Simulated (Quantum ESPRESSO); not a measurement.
# Angle-resolved view of monolayer TiSeS, part 6 of 8

Aim: the bands that angle-resolved photoemission would see on monolayer TiSeS, and the vacuum level.

Quantum ESPRESSO 7.5; DFT, PBEsol, plane waves, ultrasoft GBRV pseudopotentials, scalar-relativistic.

So far. Step 2 (The crystal that the slab is cut from): The run ends at a pressure of -2.86 GPa, with forces up to 0.17 eV/Å. Step 6 (Projected DOS and spectra): At the Fermi level the DOS is 0.89 states/eV a cell, and on the broadened curves Ti 3d holds 67 % of the total there.

## (7) Bands by layer (continued)

A(k,E), total over k along the path and E. Zero: Fermi level.

Ten even steps from '_' (0.0 eV⁻¹) to '@' (6.0 eV⁻¹), each cell a mean:
```
--::..______::====--..______..::::::::::__________::::::::--
____..::::::..__________________....________________________
____..::::::::..______________________..::::::::::::::..____
**++==--::::::::----..______..--++++++==------::------==++**
::::------::::::::--====--==++::______________________::::::
________..::::::::::::++@@++--::::..______________..::______
____________________..==::==::____..::::::::::::::..________
__________________::--______::::::..________________________
____________..::--::..______..::::::::::::::::::..__________
________..::::------::..__..::--::::::::________....________
____..::::::::..::____..::..____::____..::::::::::==--..____
++++--::::..::::::::::--====::::--==::::::::::::....--==++++
----======::..::__..::::....::..__....__..::--====++==------
__..::::::--::__::::__________..::__..--::..________..::..__
::::____::--====..________________--==--::______________::::
**++====--::__..::::..________..::::..::..::::::::::::::==**
____..______________..::::::::..________::..________..::..__
__________________________________________..::::::::..______
____________________________________________________________
____________________________________________________________
____________________________________________________________
____________________________________________________________
```
Columns: k along the path (Å⁻¹) from 0 to 2.95; rows upwards: E (eV) from -7.7 to 3.39.

A(k,E), top over k along the path and E. Zero: Fermi level.

Values in eV⁻¹, 12 rows by 16 columns, each cell a mean:
```
0.19 0.16 0.16 0.26 0.36 0.19 0.04 0.10 0.22 0.17 0.12 0.04 0.02 0.14 0.20 0.19
0.21 0.10 0.11 0.17 0.19 0.06 0.03 0.04 0.16 0.33 0.27 0.14 0.06 0.08 0.16 0.23
0.15 0.26 0.29 0.29 0.33 0.49 0.59 0.54 0.35 0.10 0.04 0.02 0.01 0.03 0.14 0.13
0.01 0.01 0.02 0.03 0.04 0.30 0.50 0.49 0.17 0.10 0.10 0.10 0.11 0.14 0.03 0.01
0.01 0.02 0.04 0.27 0.53 0.42 0.03 0.16 0.57 0.52 0.41 0.42 0.43 0.07 0.02 0.01
0.07 0.27 0.50 0.53 0.45 0.29 0.35 0.32 0.35 0.29 0.39 0.39 0.38 0.68 0.24 0.07
0.88 0.78 0.44 0.25 0.17 0.14 0.15 0.16 0.10 0.33 0.11 0.20 0.29 0.36 0.84 0.88
0.24 0.22 0.39 0.42 0.14 0.06 0.01 0.03 0.12 0.23 0.48 0.16 0.07 0.07 0.15 0.24
0.62 0.52 0.34 0.14 0.21 0.19 0.16 0.18 0.20 0.20 0.26 0.38 0.35 0.35 0.40 0.61
0.02 0.02 0.01 0.01 0.01 0.02 0.06 0.04 0.01 0.01 0.02 0.19 0.26 0.26 0.18 0.03
0.01 0.01 0.00 0.00 0.00 0.00 0.00 0.00 0.00 0.00 0.00 0.01 0.02 0.01 0.01 0.01
0.00 0.00 0.00 0.00 0.00 0.00 0.00 0.00 0.00 0.00 0.00 0.00 0.00 0.00 0.00 0.00
```
Columns: k along the path (Å⁻¹) from 0 to 2.95; rows upwards: E (eV) from -7.7 to 3.39.

A(k,E), middle over k along the path and E. Zero: Fermi level.

Ten even steps from '_' (0.00 eV⁻¹) to '@' (2.29 eV⁻¹), each cell a mean:
```
==--..______::++==--..______..::::::--::__________..::----==
____..::::::..__________________....________________________
__..::--====--..______________________..--==++++++==--....__
@@%%**++--::::--==--..______..--++**######**********##%%@@@@
--========------::--====::--==::..____________________--==--
________..------------++@@++------::______________..::..____
____________________..--::--::____..::----::::::::..________
__________________..::______..::..__________________________
______________......__________..__..........________________
__________............______......____..____________________
______..__....__________..______..______..............______
----::....__......::::--==--::::::::............____..::----
__....::::..__..__..::::....::..__________::::::::--::..____
________..::..__....__________....____::::..__________..____
....____..::==--..________________::--....______________....
::::..::....__..::::..________..::::....______________....::
____________________::::::::::..________..____________..____
____________________________________________........________
____________________________________________________________
____________________________________________________________
____________________________________________________________
____________________________________________________________
```
Columns: k along the path (Å⁻¹) from 0 to 2.95; rows upwards: E (eV) from -7.7 to 3.39.

A(k,E), bottom over k along the path and E. Zero: Fermi level.

Values in eV⁻¹, 12 rows by 16 columns, each cell a mean:
```
0.18 0.24 0.26 0.37 0.47 0.22 0.04 0.11 0.31 0.29 0.15 0.03 0.02 0.13 0.22 0.18
0.14 0.09 0.09 0.13 0.16 0.06 0.03 0.04 0.13 0.23 0.17 0.11 0.07 0.08 0.12 0.15
0.15 0.22 0.25 0.28 0.35 0.52 0.61 0.57 0.34 0.09 0.03 0.02 0.02 0.04 0.16 0.14
0.01 0.01 0.02 0.04 0.05 0.20 0.39 0.35 0.19 0.22 0.23 0.24 0.25 0.20 0.03 0.01
0.01 0.01 0.03 0.16 0.23 0.21 0.03 0.10 0.25 0.25 0.16 0.18 0.19 0.04 0.01 0.01
0.04 0.19 0.31 0.26 0.38 0.29 0.25 0.27 0.33 0.21 0.28 0.23 0.20 0.33 0.12 0.04
0.82 0.60 0.57 0.52 0.40 0.48 0.57 0.55 0.39 0.52 0.43 0.58 0.75 0.75 0.71 0.82
0.26 0.51 0.38 0.46 0.34 0.15 0.03 0.06 0.29 0.39 0.43 0.26 0.14 0.17 0.47 0.26
0.83 0.63 0.56 0.35 0.29 0.27 0.22 0.25 0.28 0.33 0.45 0.35 0.33 0.34 0.43 0.82
0.04 0.04 0.02 0.01 0.01 0.03 0.08 0.06 0.02 0.01 0.03 0.28 0.32 0.33 0.25 0.04
0.01 0.01 0.01 0.01 0.00 0.01 0.01 0.01 0.01 0.01 0.01 0.01 0.02 0.02 0.01 0.01
0.00 0.00 0.00 0.00 0.00 0.00 0.00 0.00 0.00 0.00 0.00 0.00 0.01 0.01 0.00 0.00
```
Columns: k along the path (Å⁻¹) from 0 to 2.95; rows upwards: E (eV) from -7.7 to 3.39.

Peaks of A(k,E) at the labelled points: for each region the eleven nearest the zero at most, each over 6 % of that point's highest, and the highest may be left out; weight and spread sum the levels within three half widths or 0.3 eV, so near peaks share levels. Peaks of the spectral function, the first 40 of 81 rows:

| point | weight on | E (eV) | A (1/eV) | weight near the peak | rms spread of levels (eV) |
| --- | --- | --- | --- | --- | --- |
| K | total | -4.46 | 4.758 | 3 | 0.116 |
| K | total | -4.22 | 8.252 | 3 | 0.116 |
| K | total | -2.92 | 4.283 | 1 | 0 |
| K | total | -2.54 | 5.134 | 2 | 0.073 |
| K | total | -2.4 | 5.028 | 2 | 0.073 |
| K | total | 1.4 | 4.739 | 3 | 0.12 |
| K | total | 1.64 | 7.627 | 3 | 0.12 |
| K | total | 3.24 | 4.292 | 2 | 0.131 |
| K | top | -4.22 | 3.086 | 0.787 | 0.024 |
| K | top | -2.92 | 1.676 | 0.404 | 0 |
| K | top | -2.4 | 2.028 | 0.554 | 0.049 |
| K | top | 1.64 | 1.158 | 0.344 | 0.076 |
| K | top | 3.22 | 0.784 | 0.296 | 0.126 |
| K | middle | -4.46 | 0.682 | 0.436 | 0.116 |
| K | middle | -4.22 | 1.218 | 0.436 | 0.116 |
| K | middle | -2.52 | 1.23 | 0.553 | 0.072 |
| K | middle | -2.4 | 1.522 | 0.553 | 0.072 |
| K | middle | 1.4 | 2.904 | 1.779 | 0.12 |
| K | middle | 1.64 | 4.428 | 1.779 | 0.12 |
| K | middle | 3.22 | 2.273 | 0.93 | 0.129 |
| K | bottom | -4.48 | 2.459 | 0.995 | 0.118 |
| K | bottom | -4.24 | 1.879 | 0.995 | 0.118 |
| K | bottom | -2.92 | 1.568 | 0.369 | 0 |
| K | bottom | -2.54 | 2.104 | 0.53 | 0.029 |
| K | bottom | 1.4 | 0.363 | 0.273 | 0.111 |
| K | bottom | 1.64 | 0.764 | 0.273 | 0.111 |
| K | bottom | 3.24 | 0.456 | 0.38 | 0.111 |
| Γ | total | -4.9 | 3.995 | 1 | 0 |
| Γ | total | -2.54 | 8.017 | 2 | 0 |
| Γ | total | -1.76 | 4.086 | 1 | 0 |
| Γ | total | 0.62 | 12 | 4 | 0.047 |
| Γ | total | 0.98 | 4.724 | 1 | 0 |
| Γ | top | -4.9 | 0.828 | 0.207 | 0 |
| Γ | top | -2.54 | 0.516 | 0.125 | 0 |
| Γ | top | -1.76 | 1.448 | 0.361 | 0 |
| Γ | top | 0.66 | 3.361 | 0.885 | 0.026 |
| Γ | top | 0.98 | 0.583 | 0.097 | 0 |
| Γ | middle | -4.9 | 1.553 | 0.389 | 0 |
| Γ | middle | -2.54 | 3.049 | 0.763 | 0 |
| Γ | middle | -1.76 | 0.673 | 0.159 | 0 |

States with weight above 0.08 nearest the zero at K of the zone, within the window kept, -5.5 to 3.4 eV (levels that the program groups as degenerate share a row):

| E (eV) | weight, total | weight, top | weight, middle | weight, bottom |
| --- | --- | --- | --- | --- |
| -4.47 | 1.00 | 0.01 | 0.14 | 0.58 |
| -4.23 | 1.00 | 0.29 | 0.08 | 0.37 |
| -4.22 | 1.00 | 0.49 | 0.21 | 0.04 |
| -2.92 | 1.00 | 0.40 | 0.03 | 0.37 |
| -2.54 | 1.00 | 0.07 | 0.23 | 0.51 |
| -2.40 | 1.00 | 0.48 | 0.33 | 0.02 |
| 1.39 | 1.00 | 0.03 | 0.62 | 0.07 |
| 1.61 | 1.00 | 0.11 | 0.62 | 0.11 |
| 1.66 | 1.00 | 0.21 | 0.54 | 0.09 |
| 3.23 | 1.00 | 0.19 | 0.54 | 0.09 |

States with weight above 0.08 nearest the zero at Γ of the zone, within the window kept, -5.5 to 3.4 eV (levels that the program groups as degenerate share a row):

| E (eV) | weight, total | weight, top | weight, middle | weight, bottom |
| --- | --- | --- | --- | --- |
| -4.90 | 1.00 | 0.21 | 0.39 | 0.29 |
| -2.54 | 2.00 | 0.12 | 0.76 | 0.59 |
| -1.76 | 1.00 | 0.36 | 0.16 | 0.22 |
| 0.56 | 2.00 | 0.07 | 1.33 | 0.12 |
| 0.66 | 2.00 | 0.81 | 0.17 | 0.55 |
| 0.98 | 1.00 | 0.10 | 0.35 | 0.27 |

States with weight above 0.08 nearest the zero at M of the zone, within the window kept, -5.5 to 3.4 eV (levels that the program groups as degenerate share a row):

| E (eV) | weight, total | weight, top | weight, middle | weight, bottom |
| --- | --- | --- | --- | --- |
| -5.51 | 1.00 | 0.26 | 0.16 | 0.32 |
| -4.40 | 1.00 | 0.36 | 0.10 | 0.34 |
| -3.01 | 1.00 | 0.15 | 0.30 | 0.36 |
| -2.67 | 1.00 | 0.08 | 0.18 | 0.45 |
| -2.06 | 1.00 | 0.40 | 0.22 | 0.19 |
| -0.96 | 1.00 | 0.47 | 0.11 | 0.18 |
| -0.06 | 1.00 | 0.10 | 0.38 | 0.26 |
| 1.71 | 1.00 | 0.00 | 0.86 | 0.02 |
| 2.11 | 1.00 | 0.05 | 0.68 | 0.05 |

Wall times in the study that this comes from, which may hold more runs than are used here (Quantum ESPRESSO's pw.x, PBEsol, TiSeS, 3 atoms, cutoff 544.2 eV), all on 4 MPI ranks of Intel Xeon Platinum 8488C (Sapphire Rapids), shared host:

| run | k-mesh | wall time |
| --- | --- | --- |
| SCF | 12×12×1 | 46 s |
| bands at fixed density | – | 21 s |

Each time is that of one step. Some steps read the files of earlier runs, which need not all be listed here.

[end of part 6 of 8]

[Logs are printed without paths, hosts, clocks, repeated set-up lines and the standing remarks that a program may print on its own settings, such as how far it seeks lower states.]

[Hosts, paths, dates, database ids (printed as entryN), source tags and the programs' standing remarks are cut or masked in the printed files.]

[Maps of the electrostatic potential energy from the unnamed code leave out the sawtooth potential of an applied field or a dipole correction, so their vacuum need not be flat; work functions include it.]
